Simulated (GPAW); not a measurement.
**GaP (P6_3mc): G0W0 on several meshes in GPAW**

Wanted: mesh dependence and cost of G0W0 for GaP (P6_3mc).

Main program and level: GPAW 26.7.0; LDA and many-body steps on it, plane waves.

### Step 1. The starting structure

It takes space group P6_3mc (No. 186, hexagonal). Conventional cell: a = 3.842 Å, b = 3.842 Å, c = 6.333 Å, α = 90.00°, β = 90.00°, γ = 120.00°. Nearest to Ga lie 4 P at 2.36 to 2.37 Å. Nearest to P lie 4 Ga at 2.36 to 2.37 Å. Farther neighbours are not listed.

As a file:

```cif
data_structure
_symmetry_space_group_name_H-M 'P6_3mc'
_symmetry_Int_Tables_number 186
_cell_length_a 3.8417
_cell_length_b 3.8417
_cell_length_c 6.3329
_cell_angle_alpha 90.000
_cell_angle_beta 90.000
_cell_angle_gamma 120.000
_cell_volume 80.94
loop_
_atom_site_label
_atom_site_type_symbol
_atom_site_symmetry_multiplicity
_atom_site_Wyckoff_symbol
_atom_site_fract_x
_atom_site_fract_y
_atom_site_fract_z
_atom_site_occupancy
Ga1 Ga 2 b 0.66667 0.33333 0.50005 1
P1 P 2 b 0.66667 0.33333 0.87395 1
```

The cell and positions are those that the Materials Project relaxed with its own functionals (PBE, PBE+U or r2SCAN), kept fixed. This is not the form that GaP usually takes at ambient conditions.

### Step 2. Empty states on the mesh, 3×3×2 mesh, 529 bands

This step: GPAW 26.7.0; DFT, LDA, plane waves, PAW.

The sums over transitions need many empty states on a uniform mesh; this step solves for them.

run.py reads:

```python
import json
import numpy as np
from gpaw.mpi import world
from gpaw import GPAW

calc = GPAW('gs.gpw').fixed_density(kpts={'size': (3, 3, 2), 'gamma': True},
    parallel={'domain': 1, 'band': 1},
    txt='nscf.txt')
calc.diagonalize_full_hamiltonian(nbands=529)
calc.write('full.gpw', mode='all')
res = {}
kpts = calc.get_ibz_k_points()
res['kpts'] = kpts
res['eigenvalues'] = [calc.get_eigenvalues(kpt=k) for k in range(len(kpts))]
res['n_electrons'] = calc.get_number_of_electrons()

if world.rank == 0:
    with open('result.json', 'w') as f:
        json.dump(res, f, default=lambda x: x.tolist())
```

Run with:

```bash
mpirun -n 4 gpaw python run.py
```

Numbers of over 12 decimals in the logs are rounded to 6 here.

The log of the run:

```text
Diagonalizing LCAO Hamiltonian
Converting LCAO to pw mode
convergence criteria:
- Maximum integral of absolute [eigenst]ate change: 4e-08 eV^2 / valence electron
maximum number of iterations: 100

SCF iterations
|iter     |     time |      energy | eigst |  dens |
|iter:   1|  |             | +0.70 |       |
|iter:   2|  |             | -0.88 |       |
|iter:   3|  |             | -1.90 |       |
[...]
|iter:   8|  |             | -6.28 |       |
|iter:   9|  |             | -7.11 |       |
|iter:  10|  |             | -7.79c|       |
SCF steps: 10
  __  _  _
 | _ |_)|_||  |
 |__||  | ||/\| - 26.7.0

Input parameters:
  mode=PW(ecut=450.000000),
  convergence={'density': 1e-06, 'bands': -3},
  gpts=array([20, 20, 32]),
  kpts=MonkhorstPack(size=(3, 3, 2), gamma=True),
  maxiter=100,
  nbands=16,
  occupations=Occupations(name='fermi-dirac', width=0.001, fixmagmom=False),
  parallel={'domain': 1, 'band': 1},
  xc=XC(name='LDA')
Matrix size: 1761x1761
# Writing to full.gpw (mode='all')
  [... matrices ...]

timing:  # [seconds]
  Total: 10.193  # ━━━━━━━━━━━━━━━━━━━━━━━━━━━━━━━━━━━━━━━━━━━━━━━━━━━━━━━━━━
```

Wall time 13 s (4 MPI ranks of Arm Neoverse V2, shared host); peak memory 1.5 GiB; 51 s of CPU time.

Numbers from this step:

| Property | Result |
| --- | --- |
| gap | 1.244 eV |
| k of the valence top | 0, 0, 0 |
| k of the conduction bottom | 0, 0, 0 |
| least direct gap | 1.244 eV |
| k points computed | 6 |
| lowest point of the top converged band, above the valence top | 184.7803 eV |

On this mesh the gap is 1.244 eV.

### Step 3. 3×3×2

G0W0 replaces the xc potential by the self-energy, built once from these orbitals. Only a window of levels is corrected, while the sums run over the empty bands that the input names.

This step: G0W0 on LDA, plane waves, PAW.

run.py reads:

```python
import json
import numpy as np
from gpaw.mpi import world
from gpaw.response.g0w0 import G0W0

gw = G0W0('full.gpw',
    filename='gw',
    kpts=[0],
    bands=(6, 10),
    ecut=60,
    nbands=85,
    integrate_gamma='WS',
    ppa=True)
gw.calculate()
res = {mode: {k: v for k, v in r.items() if k != 'sigma_eskwn'}
       for mode, r in gw.all_results.items()}

if world.rank == 0:
    with open('result.json', 'w') as f:
        json.dump(res, f, default=lambda x: x.tolist())
```

Run with:

```bash
mpirun -n 4 gpaw python run.py
```

The log of the run:

```text
Using integrator: PointIntegrator
FrequencyGridDescriptor(from 0.000+0.000j to 0.000+27.211j eV, 2 points)
Nonperiodic BCs:  [False False False]
Using integrator: PointIntegrator
FrequencyGridDescriptor(from 0.000+0.000j to 0.000+27.211j eV, 2 points)
Nonperiodic BCs:  [False False False]
  ___  _ _ _
 |   || | | |
 | | || | | |
 |__ ||_____|
 |___|

BZ k-points: Symmetries present (total): 6

  [... matrices ...]
18 k-points: 3 x 3 x 2 Monkhorst-Pack grid + [0.000000,0.000000,1/4]
6 k-points in the irreducible part of the Brillouin zone
       k-points in crystal coordinates                weights
   0:     0.00000000    0.00000000    0.00000000          1/18
   1:     0.00000000    0.00000000    0.50000000          1/18
   2:     0.33333333    0.00000000    0.00000000          6/18
   3:     0.33333333    0.00000000    0.50000000          6/18
   4:     0.33333333    0.33333333    0.00000000          2/18
   5:     0.33333333    0.33333333    0.50000000          2/18

Distributing spins, k-points and bands (1 x 1 x 4) over 4 processes
Number of blocks: 1

Quasi particle states:
k-points (IBZ indices): [0]
Band range: (6, 10)
  [... matrices ...]
Computational parameters:
Plane wave cut-off: 60 eV
Number of bands: 85
Coulomb cutoff: None
Broadening: 0.1 eV

fxc modes: GW
Kernel: RPA
Using Godby-Needs plasmon-pole approximation:
  Fitting energy: i*E0, E0 = 1.000 Hartree
Summing all q:

Calculating screened Coulomb potential
No Coulomb truncation
FrequencyGridDescriptor(from 0.000+0.000j to 0.000+27.211j eV, 2 points)
Removing empty qpoint cache files...

Calculating chi0 body with:
    Ground state adapter containing:
    Number of spins: 1
    Number of kpoints: 18
    Number of irreducible kpoints: 6
    Number of completely occupied states: 8
    Number of partially occupied states: 8
    Occupied states memory: 1.5625 M / cpu

    Linear response parametrization:
    q_c: [0.0, 0.0, 0.0]
    Number of frequency points: 2
    Planewave cutoff: 60.0
    Number of bands: 85
    Number of planewaves: 97
    Broadening (eta): 1e-06
    comm.size: 4
    kncomm.size: 4
    blockcomm.size: 1

    Memory estimate of potentially large arrays:
        chi0_wGG: 0.287140 M / cpu
Integrating chi0 body.

Symmetries of q_c:
    Direct symmetries (Uq -> q): 6
    Indirect symmetries (TUq -> q): 6
In total 12 allowed symmetries.

  [... matrices ...]
6 groups of equivalent kpoints. 66.666667% reduction.

Integral kind: response function
Integrating chi0 head and wings.

Symmetries of q_c:
    Direct symmetries (Uq -> q): 6
    Indirect symmetries (TUq -> q): 6
In total 12 allowed symmetries.

  [... matrices ...]
6 groups of equivalent kpoints. 66.666667% reduction.

Integral kind: response function wings

Calculating chi0 body with:
    Ground state adapter containing:
    Number of spins: 1
    Number of kpoints: 18
    Number of irreducible kpoints: 6
    Number of completely occupied states: 8
    Number of partially occupied states: 8
    Occupied states memory: 1.5625 M / cpu

    Linear response parametrization:
[... the further q-points ...]

Results:
f:      Occupation numbers
eps:     KS-eigenvalues [eV]
vxc:     KS vxc [eV]
exx:     Exact exchange [eV]
sigma:   Self-energies [eV]
dsigma:  Self-energy derivatives
Z:       Renormalization factors
qp:      QP-energies [eV]

k-point 0 (0): (0.000, 0.000, 0.000)                GW
band       f     eps     vxc     exx   sigma  dsigma       Z      qp
                                                                   GW
   6   1.000   4.820 -15.120 -16.871   1.738  -0.284   0.779   4.810
   7   1.000   4.820 -15.120 -16.871   1.738  -0.284   0.779   4.810
   8   0.000   6.064 -13.734  -8.858  -3.641  -0.262   0.793   7.043
   9   0.000   6.516 -15.837 -10.762  -3.565  -0.267   0.789   7.707
```

The job ended after 5.5 s (4 MPI ranks; peak memory 0.86 GiB; 22 s of CPU time).

Numbers from this step:

```yaml
g0w0_gap_on_the_points_computed: 2.233 eV
least_direct_g0w0_gap_on_the_computed_points: 2.233 eV
z_at_the_valence_top: 0.7788
z_at_the_conduction_bottom: 0.7927
starting_gap_on_the_mesh: 1.244 eV
k_of_the_valence_top: 0, 0, 0
k_of_the_conduction_bottom: 0, 0, 0
```

The gap on the mesh goes from 1.24 eV to 2.23 eV, a correction of +0.99 eV.

### Step 4. Empty states on the mesh, 6×6×4 mesh, 95 bands

This step: DFT, LDA, plane waves, PAW.

run.py reads:

```python
import json
import numpy as np
from gpaw.mpi import world
from gpaw import GPAW

calc = GPAW('gs.gpw').fixed_density(kpts={'size': (6, 6, 4), 'gamma': True},
    nbands=110,
    convergence={'bands': 95},
    txt='nscf.txt')
calc.write('full.gpw', mode='all')
res = {}
kpts = calc.get_ibz_k_points()
res['kpts'] = kpts
res['eigenvalues'] = [calc.get_eigenvalues(kpt=k) for k in range(len(kpts))]
res['n_electrons'] = calc.get_number_of_electrons()

if world.rank == 0:
    with open('result.json', 'w') as f:
        json.dump(res, f, default=lambda x: x.tolist())
```

Run with:

```bash
mpirun -n 4 gpaw python run.py
```

The log of the run:

```text
Diagonalizing LCAO Hamiltonian
Converting LCAO to pw mode
convergence criteria:
- Maximum integral of absolute [eigenst]ate change: 4e-08 eV^2 / valence electron
maximum number of iterations: 100

SCF iterations
|iter     |     time |      energy | eigst |  dens |
|iter:   1|  |             | +4.17 |       |
|iter:   2|  |             | +2.92 |       |
|iter:   3|  |             | +1.75 |       |
[...]
|iter:  13|  |             | -6.87 |       |
|iter:  14|  |             | -7.23 |       |
|iter:  15|  |             | -7.58c|       |
SCF steps: 15
  __  _  _
 | _ |_)|_||  |
 |__||  | ||/\| - 26.7.0

Input parameters:
  mode=PW(ecut=450.000000),
  convergence={'bands': 95},
  gpts=array([20, 20, 32]),
  kpts=MonkhorstPack(size=(6, 6, 4), gamma=True),
  maxiter=100,
  nbands=110,
  occupations=Occupations(name='fermi-dirac', width=0.001, fixmagmom=False),
  parallel={},
  xc=XC(name='LDA')
# Writing to full.gpw (mode='all')
  [... matrices ...]

timing:  # [seconds]
  Total: 0.045  # ━━━━━━━━━━━━━━━━━━━━━━━━━━━━━━━━━━━━━━━━━━━━━━━━━━━━━━━━━━━
```

It took 23 s on 4 MPI ranks; peak memory 0.76 GiB; 92 s of CPU time.

Numbers from this step:

* gap: 1.244 eV
* k of the valence top: 0, 0, 0
* k of the conduction bottom: 0, 0, 0
* least direct gap: 1.244 eV
* k points computed: 24
* lowest point of the top converged band, above the valence top: 48.85 eV

On this mesh the gap is 1.244 eV.

### Step 5. 6×6×4

This step: G0W0 on LDA, plane waves, PAW.

run.py reads:

```python
import json
import numpy as np
from gpaw.mpi import world
from gpaw.response.g0w0 import G0W0

gw = G0W0('full.gpw',
    filename='gw',
    kpts=[0],
    bands=(6, 10),
    ecut=60,
    nbands=85,
    integrate_gamma='WS',
    ppa=True)
gw.calculate()
res = {mode: {k: v for k, v in r.items() if k != 'sigma_eskwn'}
       for mode, r in gw.all_results.items()}

if world.rank == 0:
    with open('result.json', 'w') as f:
        json.dump(res, f, default=lambda x: x.tolist())
```

Run with:

```bash
mpirun -n 4 gpaw python run.py
```

The log of the run:

```text
Using integrator: PointIntegrator
FrequencyGridDescriptor(from 0.000+0.000j to 0.000+27.211j eV, 2 points)
Nonperiodic BCs:  [False False False]
Using integrator: PointIntegrator
FrequencyGridDescriptor(from 0.000+0.000j to 0.000+27.211j eV, 2 points)
Nonperiodic BCs:  [False False False]
  ___  _ _ _
 |   || | | |
 | | || | | |
 |__ ||_____|
 |___|

BZ k-points: Symmetries present (total): 6

  [... matrices ...]
144 k-points: 6 x 6 x 4 Monkhorst-Pack grid + [1/12,1/12,1/8]
24 k-points in the irreducible part of the Brillouin zone
       k-points in crystal coordinates                weights
   0:     0.00000000    0.00000000    0.00000000          1/144
   1:     0.00000000    0.00000000    0.25000000          2/144
   2:     0.00000000    0.00000000    0.50000000          1/144
[...]
9:     0.33333333   -0.16666667    0.50000000          6/144
          ...
  23:     0.50000000    0.50000000    0.50000000          3/144

Distributing spins, k-points and bands (1 x 1 x 4) over 4 processes
Number of blocks: 1

Quasi particle states:
k-points (IBZ indices): [0]
Band range: (6, 10)
  [... matrices ...]
Computational parameters:
Plane wave cut-off: 60 eV
Number of bands: 85
Coulomb cutoff: None
Broadening: 0.1 eV

fxc modes: GW
Kernel: RPA
Using Godby-Needs plasmon-pole approximation:
  Fitting energy: i*E0, E0 = 1.000 Hartree
Summing all q:

Calculating screened Coulomb potential
No Coulomb truncation
FrequencyGridDescriptor(from 0.000+0.000j to 0.000+27.211j eV, 2 points)
Removing empty qpoint cache files...

Calculating chi0 body with:
    Ground state adapter containing:
    Number of spins: 1
    Number of kpoints: 144
    Number of irreducible kpoints: 24
    Number of completely occupied states: 8
    Number of partially occupied states: 8
    Occupied states memory: 1.5625 M / cpu

    Linear response parametrization:
    q_c: [1.3877787807814457e-17, 1.3877787807814457e-17, 0.0]
    Number of frequency points: 2
    Planewave cutoff: 60.0
    Number of bands: 85
    Number of planewaves: 97
    Broadening (eta): 1e-06
    comm.size: 4
    kncomm.size: 4
    blockcomm.size: 1

    Memory estimate of potentially large arrays:
        chi0_wGG: 0.287140 M / cpu
Integrating chi0 body.

Symmetries of q_c:
    Direct symmetries (Uq -> q): 6
    Indirect symmetries (TUq -> q): 6
In total 12 allowed symmetries.

  [... matrices ...]
24 groups of equivalent kpoints. 83.333333% reduction.

Integral kind: response function
Integrating chi0 head and wings.

Symmetries of q_c:
    Direct symmetries (Uq -> q): 6
    Indirect symmetries (TUq -> q): 6
In total 12 allowed symmetries.

  [... matrices ...]
24 groups of equivalent kpoints. 83.333333% reduction.

Integral kind: response function wings

Calculating chi0 body with:
    Ground state adapter containing:
    Number of spins: 1
    Number of kpoints: 144
    Number of irreducible kpoints: 24
    Number of completely occupied states: 8
    Number of partially occupied states: 8
[... the further q-points ...]

Results:
f:      Occupation numbers
eps:     KS-eigenvalues [eV]
vxc:     KS vxc [eV]
exx:     Exact exchange [eV]
sigma:   Self-energies [eV]
dsigma:  Self-energy derivatives
Z:       Renormalization factors
qp:      QP-energies [eV]

k-point 0 (0): (0.000, 0.000, 0.000)                GW
band       f     eps     vxc     exx   sigma  dsigma       Z      qp
                                                                   GW
   6   1.000   4.820 -15.120 -16.421   1.345  -0.284   0.779   4.854
   7   1.000   4.820 -15.120 -16.421   1.345  -0.284   0.779   4.854
   8   0.000   6.064 -13.734  -9.373  -3.184  -0.258   0.795   6.999
   9   0.000   6.516 -15.837 -11.159  -3.165  -0.265   0.791   7.712
```

It took 52 s on 4 MPI ranks; peak memory 1.2 GiB.

This step gave:

```
G0W0 gap on the points computed              : 2.145 eV
least direct G0W0 gap on the computed points : 2.145 eV
Z at the valence top                         : 0.7787
Z at the conduction bottom                   : 0.7947
starting gap on the mesh                     : 1.244 eV
k of the valence top                         : 0, 0, 0
k of the conduction bottom                   : 0, 0, 0
```

Against G0W0 in GPAW (3×3×2 mesh, 85 bands, screening to 60 eV, Godby-Needs plasmon pole), the gap moves by −0.088 eV.

### Step 6. Side by side

Times are wall times on 4 MPI ranks of Arm Neoverse V2, shared host, good to a factor of about two.

```
  run   mesh  bands  screening cutoff (eV)  DFT gap (eV)  gap on the mesh (eV)  direct (eV)   time
3×3×2  3×3×2     85                     60         1.244                 2.233        2.233  5.5 s
6×6×4  6×6×4     85                     60         1.244                 2.145        2.145   52 s
```

### Step 7. Results

```
3×3×2        : 2.233 eV
6×6×4        : 2.145 eV
known limits : not at the basis limit; no spin-orbit coupling; coarse k mesh
```

6×6×4: −0.088 eV against 3×3×2. Bands and cutoff are finite, so the gap is not at the basis limit. The miss can reach some tenths of an eV and take either sign; the mesh is an error of its own. These stock PAW sets were not made for GW; the filled d or f shell of Ga lies in the frozen core, which bears on start and correction. In the G0W0 runs levels were corrected at 1 k point alone, so a gap called «on the mesh» is the least over those, and an edge elsewhere would be missed. The 3×3×2 mesh is coarse for this cell, which bears on the long-range parts of exchange and screening. The many-body steps are scalar-relativistic: spin-orbit coupling is not in them.

[Paths, hosts, dates, memory and timing lines, banners, echoed tables and standing remarks are left out of the program output.]

[Logs are printed without paths, hosts, clocks, repeated set-up lines and the standing remarks that a program may print on its own settings, such as how far it seeks lower states.]

[Runs of the session that timed out or met a known fault of the program may be left out.]

[Hosts, paths, dates, database ids (printed as entryN), source tags and the programs' standing remarks are cut or masked in the printed files.]
